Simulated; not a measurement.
# GaN (F-43m): Ga_i (4-fold void), q = +1

Wanted: the geometry of Ga_i (4-fold void) at charge +1 in GaN (F-43m), and the states that it brings. We take a cell of 54 host atoms with 1 Ga put in.

Main program and level: unnamed code; plane-wave PAW DFT, r2SCAN and PBEsol; relaxation and single points of a defect supercell at fixed charge in a uniform background.

## (1) Starting point

The cell holds 55 atoms: 28 Ga and 27 N. Its edges and angles: a = 9.542 Å, b = 9.542 Å, c = 9.542 Å, α = 60.0°, β = 60.0°, γ = 60.0°. It derives from GaN (space group F-43m). Nearest the centre at fractional (0.167, 0.833, 0.833): Ga55 at 0.00 Å, N18 at 1.95 Å, N36 at 1.95 Å, N14 at 1.95 Å, N6 at 1.95 Å, Ga35 at 2.25 Å, Ga31 at 2.25 Å, Ga23 at 2.25 Å. The cell carries charge +1.

Coordinates:

```xyz
55
Lattice="0.0000 6.7473 6.7473 6.7473 0.0000 6.7473 6.7473 6.7473 0.0000" Properties=species:S:1:pos:R:3 pbc="T T T"
Ga    0.0000    0.0000    0.0000
N     1.1245    1.1245    1.1245
Ga    2.2491    2.2491    0.0000
N     3.3736    3.3736    1.1245
Ga    4.4982    4.4982    0.0000
N     5.6227    5.6227    1.1245
Ga    2.2491    0.0000    2.2491
N     3.3736    1.1245    3.3736
Ga    4.4982    2.2491    2.2491
N     5.6227    3.3736    3.3736
Ga    6.7473    4.4982    2.2491
N     7.8718    5.6227    3.3736
Ga    4.4982    0.0000    4.4982
N     5.6227    1.1245    5.6227
Ga    6.7473    2.2491    4.4982
N     7.8718    3.3736    5.6227
Ga    8.9964    4.4982    4.4982
N    10.1209    5.6227    5.6227
Ga    0.0000    2.2491    2.2491
N     1.1245    3.3736    3.3736
Ga    2.2491    4.4982    2.2491
N     3.3736    5.6227    3.3736
Ga    4.4982    6.7473    2.2491
N     5.6227    7.8718    3.3736
Ga    2.2491    2.2491    4.4982
N     3.3736    3.3736    5.6227
Ga    4.4982    4.4982    4.4982
N     5.6227    5.6227    5.6227
Ga    6.7473    6.7473    4.4982
N     7.8718    7.8718    5.6227
Ga    4.4982    2.2491    6.7473
N     5.6227    3.3736    7.8718
Ga    6.7473    4.4982    6.7473
N     7.8718    5.6227    7.8718
Ga    8.9964    6.7473    6.7473
N    10.1209    7.8718    7.8718
Ga    0.0000    4.4982    4.4982
N     1.1245    5.6227    5.6227
Ga    2.2491    6.7473    4.4982
N     3.3736    7.8718    5.6227
Ga    4.4982    8.9964    4.4982
N     5.6227   10.1209    5.6227
Ga    2.2491    4.4982    6.7473
N     3.3736    5.6227    7.8718
Ga    4.4982    6.7473    6.7473
N     5.6227    7.8718    7.8718
Ga    6.7473    8.9964    6.7473
N     7.8718   10.1209    7.8718
Ga    4.4982    4.4982    8.9964
N     5.6227    5.6227   10.1209
Ga    6.7473    6.7473    8.9964
N     7.8718    7.8718   10.1209
Ga    8.9964    8.9964    8.9964
N    10.1209   10.1209   10.1209
Ga   11.2455    6.7473    6.7473
```

Known beforehand: the electronic dielectric constant, 6.00, and the static one, 10.56, computed on the host (DFPT, PBEsol, on the r2SCAN cell), and a cell off the functional's own equilibrium shifts the ionic part.

The cell's shortest repeat is 9.5 Å.

The total moment is held at 2 μB.

## (2) Geometry, r2SCAN

Each atom starts 0.05 Å or so off its site in a random direction: a symmetric start keeps its symmetry, and would miss off-centre moves and Jahn–Teller distortions. Forces are taken on a 2×2×2 shifted mesh. The cell holds 1 electron fewer than the neutral one, with a uniform background that keeps it neutral on the whole. The moment is locked at 2 μB to get this spin state; other moments, where tried, are runs of their own.

File qp1_M2.relax/input.yaml:

```yaml
crystal:
  lattice:
    - [0.0, 2.24909694, 2.24909694]
    - [2.24909694, 0.0, 2.24909694]
    - [2.24909694, 2.24909694, 0.0]
  atoms:
    - { symbol: Ga, position: [0.0, 0.0, 0.0] }
    - { symbol: "N", position: [0.25, 0.25, 0.25] }
  supercell: [3, 3, 3]
  defects:
    - { interstitial: { symbol: Ga, position: [0.166667, 0.833333, 0.833333] } }
total_charge: 1
basis:
  ecutwfc: 500
  xc_grid: 2
hamiltonian:
  xc: r2scan
  pseudopotentials: { kind: paw, paw: { folder: soft_1 } }
kpoints:
  mp_grid: { grid: [2, 2, 2], shift: [0.5, 0.5, 0.5] }
magnetization:
  spin_polarized: true
  initial_magnetization: 2
  spin_locking: { lock_magnetization: hard }
scf:
  occupations: { method: fixed }
  max_iter: 80
output:
  forces: true
  charged_corrections: { epsilon: 6.0, static_epsilon: 10.56 }
relax:
  f_tol: 0.02
  max_steps: 80
  random_displacement: { amplitude: 0.05, seed: 773 }
checkpoint:
  write: "../qp1_M2.relax.run"
  compress: false
  write_wavefunctions: true
  write_every: 100000
```

Launch:

```bash
$ dft run input.yaml --threads 4 --pin off --max-ram 15073MiB --backend cpu --events-out ev --progress --plain --runs-dir out
```

Numbers of over 12 decimals in the logs are rounded to 6 here.

Output:

```text
[... repeated set-up lines and file paths are left out, and long positions are rounded to six places ...]
Warning: This run holds its total moment fixed (magnetization.spin_locking.lock_magnetization: hard) and mixes its density by anderson or broyden (scf.mixing.algorithm, typed or taken by auto). [...]
Engine: dft, aarch64-unknown-linux-gnu
Pseudopotentials: kind: paw
Pseudopotential: Ga, paw, valence charge 13, recommended cutoff 500 eV (meta_gga), soft_1/Ga.paw
Pseudopotential: N, paw, valence charge 5, recommended cutoff 500 eV (meta_gga), soft_1/N.paw
Functional definition: r2SCAN
  parameter k0 = 0.174
  parameter k1 = 0.065
  parameter a1 = 4.9479
  exchange = r2scan_x(k0 = k0, k1 = k1, a1 = a1)
  correlation = r2scan_c
Crystal: 55 atoms, lattice volume = 614.353 Å³
Basis set: ecut = 500 eV, 15593 PW (Γ), exchange–correlation on 144×144×144 points (8 copies of the dense FFT grid, shifted against one another)
Bands: 305, of which v1, the nominal top of the filled ones, is band 249 counted from 1 (248 counted from 0)
Symmetry: 1 space group operations
k-points: 4 of 8 (time reversal used)
Non-local potential: Ga, projectors of the file, l = 0: 2, l = 1: 2, l = 2: 3, l = 3: 1
Non-local potential: N, projectors of the file, l = 0: 2, l = 1: 2, l = 2: 1
PAW form: soft (Blöchl's): semilocal exchange-correlation on the pseudo side does not see the compensation charge
PAW frozen core: Ga, regenerated for the run's functional (the file was generated under x = pbe(κ = 0.804, μ = 0.219515), c = pbe(β = 0.066725))
PAW frozen core: N, regenerated for the run's functional (the file was generated under x = pbe(κ = 0.804, μ = 0.219515), c = pbe(β = 0.066725))
PAW one-centre angular grid: Ga, 590 points (default); XC on 160 Gauss nodes
PAW one-centre angular grid: N, 302 points (default); XC on 160 Gauss nodes
Initial density: superposition of atomic densities (chi_scale 0.1, normalization cell, long waves kept (reshape's long-wave potential 0.23 eV rms))
Starting moments: Σ|m| = 2 μB on 55 of 55 sites
Initial wavefunctions: pseudopotential atomic-orbital guess
Functional: x = r2scan, c = r2scan; τ floored in thin density (d = 2e-4 eV/Å³)
SCF iter   1: F=—  HF=-116564.130070 eV  |F-HF|=—  |Δ(HF+E_count)|=         —  Δρ=6.24e-2 (↑5.82e-2 ↓6.24e-2)  dr2=6.87e1  dr2_τ=1.92e0  dr2_m=2.44e-1  M=2.000 μB ∫|m|=2.035 μB  β_m=1.20  ethr=3.10e-3  ⟨swp⟩=4.0  Hψ=6928  notcnv=0  defer=422
preconditioner: auto → Resta (q_TF=auto, 2.634 Å⁻¹)  ε∞=4.4  [insulator: Δε(μ)=0.161 eV  Ē_g=18.138 eV  n_scr=180 (ndim 8)  ℏωp=33.4 eV  f_vac=0.000  ε∞_Penn≈4.4]
spin=Collinear: Resta preconditioning applied to the charge; magnetization (m = ρ↑ − ρ↓) channel mixes plain (no charge-response kernel on spin).
SCF iter   2: F=—  HF=-116552.475423 eV  |F-HF|=—  |Δ(HF+E_count)|=    1.17e1  Δρ=3.89e-2 (↑3.89e-2 ↓3.79e-2)  dr2=2.54e1  dr2_τ=9.48e-2  dr2_m=6.86e-3  M=2.000 μB ∫|m|=2.174 μB  β_m=1.20  ethr=3.10e-3  ⟨swp⟩=2.4  Hψ=4592  notcnv=0  defer=419  κ⁻¹=1.0e0(r=1)
SCF iter   3: F=—  HF=-116549.964746 eV  |F-HF|=—  |Δ(HF+E_count)|=    2.51e0  Δρ=1.76e-2 (↑1.65e-2 ↓1.76e-2)  dr2=4.12e0  dr2_τ=2.29e-2  dr2_m=9.27e-3  M=2.000 μB ∫|m|=2.173 μB  β_m=1.20  ethr=3.10e-3  ⟨swp⟩=2.9  Hψ=4020  notcnv=0  defer=422  κ⁻¹=8.5e-2(r=2)
SCF iter   4: F=—  HF=-116549.789593 eV  |F-HF|=—  |Δ(HF+E_count)|=   1.75e-1  Δρ=9.30e-3 (↑9.30e-3 ↓8.98e-3)  dr2=1.19e0  dr2_τ=1.12e-2  dr2_m=1.90e-3  M=2.000 μB ∫|m|=2.126 μB  β_m=1.20  ethr=8.28e-4  ⟨swp⟩=2.0  Hψ=2694  notcnv=0  defer=432  κ⁻¹=1.2e-2(r=3)
SCF iter   5: F=—  HF=-116549.698329 eV  |F-HF|=—  |Δ(HF+E_count)|=   9.13e-2  Δρ=2.62e-3 (↑2.62e-3 ↓2.09e-3)  dr2=9.57e-2  dr2_τ=6.05e-4  dr2_m=2.75e-3  M=2.000 μB ∫|m|=2.109 μB  β_m=1.20  ethr=2.40e-4  ⟨swp⟩=2.1  Hψ=3533  notcnv=0  defer=432  κ⁻¹=1.2e-3(r=4)
SCF iter   6: F=—  HF=-116549.731711 eV  |F-HF|=—  |Δ(HF+E_count)|=   3.34e-2  Δρ=1.96e-3 (↑1.76e-3 ↓1.96e-3)  dr2=5.02e-2  dr2_τ=2.27e-4  dr2_m=2.17e-4  M=2.000 μB ∫|m|=2.116 μB  β_m=1.20  ethr=1.92e-5  ⟨swp⟩=2.6  Hψ=4125  notcnv=0  defer=432  κ⁻¹=4.1e-4(r=5)
SCF iter   7: F=—  HF=-116549.756720 eV  |F-HF|=—  |Δ(HF+E_count)|=   2.50e-2  Δρ=8.91e-4 (↑8.91e-4 ↓8.73e-4)  dr2=9.36e-3  dr2_τ=6.33e-5  dr2_m=2.47e-4  M=2.000 μB ∫|m|=2.121 μB  β_m=1.20  ethr=1.01e-5  ⟨swp⟩=3.0  Hψ=4054  notcnv=0  defer=432  κ⁻¹=9.5e-5(r=6)
SCF iter   8: F=—  HF=-116549.761478 eV  |F-HF|=—  |Δ(HF+E_count)|=   4.76e-3  Δρ=4.16e-4 (↑4.16e-4 ↓3.37e-4)  dr2=3.03e-3  dr2_τ=9.78e-6  dr2_m=1.01e-4  M=2.000 μB ∫|m|=2.118 μB  β_m=1.20  ethr=1.88e-6  ⟨swp⟩=2.1  Hψ=4485  notcnv=0  defer=432  κ⁻¹=2.1e-5(r=7)
SCF iter   9: F=—  HF=-116549.761796 eV  |F-HF|=—  |Δ(HF+E_count)|=   3.18e-4  Δρ=3.53e-4 (↑3.53e-4 ↓2.99e-4)  dr2=2.38e-3  dr2_τ=5.13e-6  dr2_m=2.50e-5  M=2.000 μB ∫|m|=2.119 μB  β_m=1.20  ethr=6.09e-7  ⟨swp⟩=2.0  Hψ=4038  notcnv=0  defer=432  κ⁻¹=4.4e-6(r=8)
SCF iter  10: F=—  HF=-116549.761572 eV  |F-HF|=—  |Δ(HF+E_count)|=   2.24e-4  Δρ=1.92e-4 (↑1.78e-4 ↓1.92e-4)  dr2=4.90e-4  dr2_τ=3.17e-6  dr2_m=1.39e-5  M=2.000 μB ∫|m|=2.120 μB  β_m=1.20  ethr=4.78e-7  ⟨swp⟩=2.0  Hψ=4089  notcnv=0  defer=432  κ⁻¹=5.7e-6(r=8)
SCF iter  11: F=—  HF=-116549.761750 eV  |F-HF|=—  |Δ(HF+E_count)|=   1.78e-4  Δρ=7.31e-5 (↑7.31e-5 ↓4.56e-5)  dr2=6.83e-5  dr2_τ=5.48e-7  dr2_m=8.79e-6  M=2.000 μB ∫|m|=2.119 μB  β_m=1.20  ethr=9.83e-8  ⟨swp⟩=2.1  Hψ=3945  notcnv=0  defer=432  κ⁻¹=1.8e-5(r=8)
SCF iter  12: F=—  HF=-116549.761779 eV  |F-HF|=—  |Δ(HF+E_count)|=   2.85e-5  Δρ=4.29e-5 (↑4.29e-5 ↓3.30e-5)  dr2=2.25e-5  dr2_τ=1.60e-7  dr2_m=1.40e-6  M=2.000 μB ∫|m|=2.119 μB  β_m=1.20  ethr=1.37e-8  ⟨swp⟩=2.5  Hψ=4025  notcnv=0  defer=432  κ⁻¹=5.4e-6(r=8)
SCF iter  13: F=-116549.761817 eV  HF=-116549.761807 eV  |F-HF|=1.07e-5  |Δ(HF+E_count)|=   2.81e-5  Δρ=1.87e-5 (↑1.87e-5 ↓1.87e-5)  dr2=3.23e-6  dr2_τ=4.21e-8  dr2_m=3.92e-8  M=2.000 μB ∫|m|=2.118 μB  ethr=2.01e-9  ⟨swp⟩=4.0  Hψ=6810  notcnv=0
SCF 1 converged in 13 iterations: F = -116549.761817 eV  dr2 = 3.23e-6
  greatest PAW one-centre occupation: 0.995 electrons in one spin orbital (limit 2), on the Ga atom at site 54 (counted from 0), in its partial waves of l = 2
relax step   1: F+E_penalty+E_count = -116549.76181733 eV  Δ(F+E_penalty+E_count) = +0.000e0 eV  max|allowed force component| = 6.881e0 eV/Å  Δτ_max = 0.0000 Å  (13 SCF iters, dr2 threshold 1.00e-5 eV, accepted)
[... the SCF cycles and remarks between the steps are left out from here to the last step ...]
[...]
SCF iter   5: F=—  HF=-116554.815675 eV  |F-HF|=—  |Δ(HF+E_count)|=   1.87e-5  Δρ=3.98e-5 (↑3.98e-5 ↓3.37e-5)  dr2=2.58e-5  dr2_τ=1.38e-7  dr2_m=4.93e-7  M=2.000 μB ∫|m|=2.104 μB  β_m=1.20  ethr=1.98e-8  ⟨swp⟩=2.0  Hψ=4025  notcnv=0  defer=407  κ⁻¹=2.8e-3(r=4)
SCF iter   6: F=—  HF=-116554.815684 eV  |F-HF|=—  |Δ(HF+E_count)|=   9.81e-6  Δρ=2.54e-5 (↑2.54e-5 ↓2.53e-5)  dr2=1.12e-5  dr2_τ=4.99e-8  dr2_m=1.15e-7  M=2.000 μB ∫|m|=2.104 μB  β_m=1.20  ethr=5.18e-9  ⟨swp⟩=2.0  Hψ=3636  notcnv=0  defer=407  κ⁻¹=5.3e-4(r=5)
SCF iter   7: F=—  HF=-116554.815687 eV  |F-HF|=—  |Δ(HF+E_count)|=   2.23e-6  Δρ=1.11e-5 (↑1.11e-5 ↓1.04e-5)  dr2=1.48e-6  dr2_τ=8.96e-9  dr2_m=3.85e-8  M=2.000 μB ∫|m|=2.104 μB  β_m=1.20  ethr=2.24e-9  ⟨swp⟩=2.0  Hψ=4025  notcnv=0  defer=407  κ⁻¹=1.3e-4(r=6)
SCF iter   8: F=—  HF=-116554.815687 eV  |F-HF|=—  |Δ(HF+E_count)|=   1.17e-7  Δρ=3.17e-6 (↑3.08e-6 ↓3.17e-6)  dr2=1.74e-7  dr2_τ=1.05e-9  dr2_m=1.77e-9  M=2.000 μB ∫|m|=2.104 μB  β_m=1.20  ethr=2.97e-10  ⟨swp⟩=2.0  Hψ=4025  notcnv=0  defer=407  κ⁻¹=2.8e-5(r=7)
SCF iter   9: F=—  HF=-116554.815687 eV  |F-HF|=—  |Δ(HF+E_count)|=   2.90e-7  Δρ=1.89e-6 (↑1.89e-6 ↓1.86e-6)  dr2=5.81e-8  dr2_τ=4.22e-10  dr2_m=7.73e-10  M=2.000 μB ∫|m|=2.104 μB  β_m=1.20  ethr=2.01e-11  ⟨swp⟩=3.5  Hψ=6462  notcnv=0  κ⁻¹=3.3e-6(r=8)
SCF iter  10: F=-116554.815687 eV  HF=-116554.815687 eV  |F-HF|=1.14e-8  |Δ(HF+E_count)|=   1.44e-7  Δρ=8.96e-7 (↑8.52e-7 ↓8.96e-7)  dr2=1.28e-8  dr2_τ=9.51e-11  dr2_m=1.14e-10  M=2.000 μB ∫|m|=2.104 μB  ethr=1.17e-11  ⟨swp⟩=3.0  Hψ=6456  notcnv=0
SCF 14 converged in 10 iterations: F = -116554.815687 eV  dr2 = 1.28e-8
relax step  14: F+E_penalty+E_count = -116554.81568712 eV  Δ(F+E_penalty+E_count) = -8.217e-4 eV  max|allowed force component| = 7.406e-3 eV/Å  Δτ_max = 0.0144 Å  (10 SCF iters, accepted)
NSCF: frozen V_eff on 4 k-points
the band table was solved once a step of the walk had ended and its energy, with any forces and stress, was formed, with the checks that follow a solve (9489 applications of the Hamiltonian). They found nothing against the state; [...]
iter 1 solved again at ethr=2.56e-12 eV; its pass at ethr=3.10e-3 eV (dr2=1.28e-8 eV) is discarded
SCF iter   1: F=—  HF=-116554.815687 eV  |F-HF|=—  |Δ(HF+E_count)|=         —  Δρ=8.96e-7 (↑8.52e-7 ↓8.96e-7)  dr2=1.28e-8  dr2_τ=9.50e-11  dr2_m=1.13e-10  M=2.000 μB ∫|m|=2.104 μB  β_m=1.20  ethr=2.56e-12  ⟨swp⟩=2.6  Hψ=8783  notcnv=0
SCF iter   2: F=-116554.815687 eV  HF=-116554.815687 eV  |F-HF|=6.46e-9  |Δ(HF+E_count)|=   6.14e-9  Δρ=6.76e-7 (↑6.54e-7 ↓6.76e-7)  dr2=7.95e-9  dr2_τ=4.92e-11  dr2_m=5.71e-12  M=2.000 μB ∫|m|=2.104 μB  ethr=2.56e-12  ⟨swp⟩=2.0  Hψ=4464  notcnv=0
SCF 15 converged in 2 iterations: F = -116554.815687 eV  dr2 = 7.95e-9
NSCF: frozen V_eff on 4 k-points
the band table was solved once a step of the walk had ended and its energy, with any forces and stress, was formed, with the checks that follow a solve (7206 applications of the Hamiltonian). They found nothing against the state; [...]
SCF converged after 2 iterations
Stability not checked: this state was not tested for a lower state beside it, because the mixer in use, unlike msr1, does not test its closes by its own steps (another_mixer; see scf.mixing.algorithm and scf.lower_state_search)
Magnetization: 2.0000 μB (250.0000 up, 248.0000 down)
Absolute magnetization: 2.0704 μB (∫|ρ↑−ρ↓|, with the PAW one-centre terms)
Spin contamination: 0.0041 ħ² per cell (⟨S²⟩ above its minimum at these occupations)
Per-site moments (μB) at R_I (Å): [(0.00745573, 0.773604), (0.021459, 0.773604), (0.00265228, 0.796444), [... 52 left out ...]
Free energy (F): -116554.815687 eV
Harris-Foulkes:  -116554.815687 eV  (|F-HF|=6.46e-9)
Internal energy: -116554.815687 eV  (E = F + TS)
E sigma→0 (E₀):  -116554.815687 eV
Fermi energy:    12.967922 (↑ 13.499527, ↓ 9.720166) eV
--- Per-component energies (eV) ---
  E_band       = -280.018626
  E_kinetic    = 6616.155593
  E_local      = -39075.629484  (includes V_loc(G=0)·N_el)
  E_nonlocal   = -1520.846919
  E_hartree    = 24976.525976
  E_xc         = -3185.636332
  E_vxc        = -3838.801545  (∫ρ·V_xc dr)
  E_paw        = -59821.675668  (= ΣΔE_a)
  E_vpaw       = -12623.241579  (= ΣTr[D̂ρ^β])
  E_aug_tail   = 0.000655  (compensation charges beyond the density's cutoff)
  E_vtau       = 209.292776  (kinetic-family band-sum trace: ∫τ·v_τ [+ j·A + Jᵃ·Aᵃ] dr)
  E_ewald      = -44524.625429
  E_core_change = -19.084079  (= ΣΔE_core)
  E_smearing   = -0.000000  (= −TS)
  E_closure    = -0.000000  (closes the sum)
  E_deformation_potential = 18.578410  (in the stress; not in F)
  Σ components = -116554.815687   (vs F -116554.815687, Δ=0.00e0)
--- Forces (eV/Å), atoms counted from 1 ---
  atom   1  Ga     0.00002110    -0.00283645    -0.00676243
  atom   2  N      0.00024295    -0.00135458     0.00306274
  [... 2 atoms left out ...]
  atom   5  Ga     0.00184258     0.00249309     0.00045012
  atom   6  N      0.00039764     0.00557793    -0.00184600
  [... 6 atoms left out ...]
  atom  13  Ga     0.00202968    -0.00592958     0.00326083
  atom  14  N     -0.00371268    -0.00050372    -0.00093882
  [... 3 atoms left out ...]
  atom  18  N     -0.00238507    -0.00075725     0.00228157
  [... 4 atoms left out ...]
  atom  23  Ga    -0.00686819    -0.00333662     0.00097574
  [... 7 atoms left out ...]
  atom  31  Ga     0.00142967     0.00069783    -0.00021992
  [... 3 atoms left out ...]
  atom  35  Ga    -0.00163671    -0.00358358     0.00293960
  atom  36  N      0.00740653    -0.00010702    -0.00525606
  [... 18 atoms left out ...]
  atom  55  Ga     0.00121275     0.00217123     0.00019563
  max |Σ_I F_I| component: 9.58e-4 eV/Å
--- Charged-cell corrections in eV (Makov–Payne, q = +1.000 e, ε = 10.560) ---
  F (periodic)     = -116554.815687  (uncorrected; the corrections below are reported, never added to it)
  E_corr1          = +0.231646  (monopole, q²α_M/2εL)
  F Makov-Payne    = -116554.584041  (F + E_corr1; no measured alignment; for a localised charge, not one spread in a band: unchecked)
  no potential alignment in this run, which stands beside a crystal: run the host's input off dft write-host-input, and read the two finished runs by dft place-levels (neither reads a slab, a wire or a sheet, whose cell leaves a vacuum)
--- Band table (eV; the first three rows and the last of 8) ---
  k-point 0 ↑: bands = ["-7.2231", "-6.7311", "-6.5959", "-6.5940", [... 297 left out ...] "19.5465", "20.0857", "20.0869", "20.1179"]
  k-point 1 ↑: bands = ["-7.1069", "-6.7981", "-6.6685", "-6.6160", [... 297 left out ...] "19.3339", "19.7109", "19.9112", "19.9391"]
  [... further k-points left out ...]
--- Relaxed structure (14 steps of the walk, 12 accepted, 0 SCFs on fresh bases) ---
  F+E_penalty+E_count = -116554.81568712 eV   max|allowed force component| = 7.406e-3 eV/Å
  atoms:
    - { symbol: Ga, position: [-0.015695, 0.015384, 0.015565] }
    - { symbol: N, position: [0.083337, 0.085719, 0.086057] }
    [... 2 atoms left out ...]
    - { symbol: Ga, position: [-0.016094, 0.016521, 0.650899] }
    - { symbol: N, position: [0.075456, 0.090816, 0.742621] }
    [... 6 atoms left out ...]
    - { symbol: Ga, position: [-0.015961, 0.650441, 0.016992] }
    - { symbol: N, position: [0.075764, 0.742321, 0.090960] }
    [... 3 atoms left out ...]
    - { symbol: N, position: [0.087537, 0.753969, 0.754469] }
    [... 4 atoms left out ...]
    - { symbol: Ga, position: [0.348810, 0.015254, 0.651338] }
    [... 7 atoms left out ...]
    - { symbol: Ga, position: [0.348958, 0.650673, 0.015547] }
    [... 3 atoms left out ...]
    - { symbol: Ga, position: [0.350150, 0.650333, 0.650920] }
    - { symbol: N, position: [0.424525, 0.741902, 0.742507] }
    [... 18 atoms left out ...]
    - { symbol: Ga, position: [0.172202, 0.838565, 0.838753] }
```

Run time: 27 min. Hardware: 4 threads of Arm Neoverse V2, shared host; peak memory 6.2 GiB.

Step by step:

```
step  energy less that of the first step (eV)  largest force component (eV/Å)
   1                                   0.0000                          6.8814
   2                                  -3.8658                          3.0448
   3                                  -4.9918                          0.1980
   4                                  -5.0134                          0.0930
   5                                  -5.0159                          0.1038
   6                                  -5.0197                          0.0777
   7                                  -5.0286                          0.1911
   8                                  -4.7837                          0.9806
   9                                  -5.0359                          0.1390
  10                                  -5.0467                          0.1126
  11                                  -5.0500                          0.0642
  12                                  -5.0483                          0.1236
  13                                  -5.0530                          0.0352
  14                                  -5.0539                          0.0074
```

Relaxation steps 8, 12 were tried and not accepted.

The atoms that moved most (Å, from the sites as typed, ahead of the random displacement, the mean shift of all atoms taken out):

```
atom      dx      dy      dz  length
 Ga5   0.007  -0.215   0.006   0.215
Ga35  -0.215   0.007   0.006   0.215
Ga13   0.007   0.007  -0.214   0.215
 Ga1   0.211  -0.001   0.001   0.211
Ga31  -0.001   0.210   0.000   0.210
Ga23   0.001   0.001   0.210   0.210
Ga55   0.074   0.074   0.076   0.129
 N36  -0.103   0.003   0.001   0.104
```

The largest force component ends at 0.0074 eV/Å, within the tolerance of 0.02 eV/Å. The energy fell by 5.05 eV, counted from the randomly displaced start.

Neighbours of Ga55 at the end:

```
atom  distance (Å)
 N18         1.975
 N14         1.975
  N6         1.976
 N36         1.976
Ga23         2.386
Ga31         2.388
 Ga1         2.388
Ga35         2.539
 Ga5         2.540
Ga13         2.541
```

[end of part 1 of 3]

[Logs are printed without paths, hosts, clocks, repeated set-up lines and the standing remarks that a program may print on its own settings, such as how far it seeks lower states.]

[Hosts, paths, dates, database ids (printed as entryN), source tags and the programs' standing remarks are cut or masked in the printed files.]

[A defect's name tells the site on which it was built; relaxed atoms can leave that site.]

[For some hosts the program warned that the k-mesh of the response run may be too coarse for force constants and the static dielectric constant; such warnings are not shown here.]
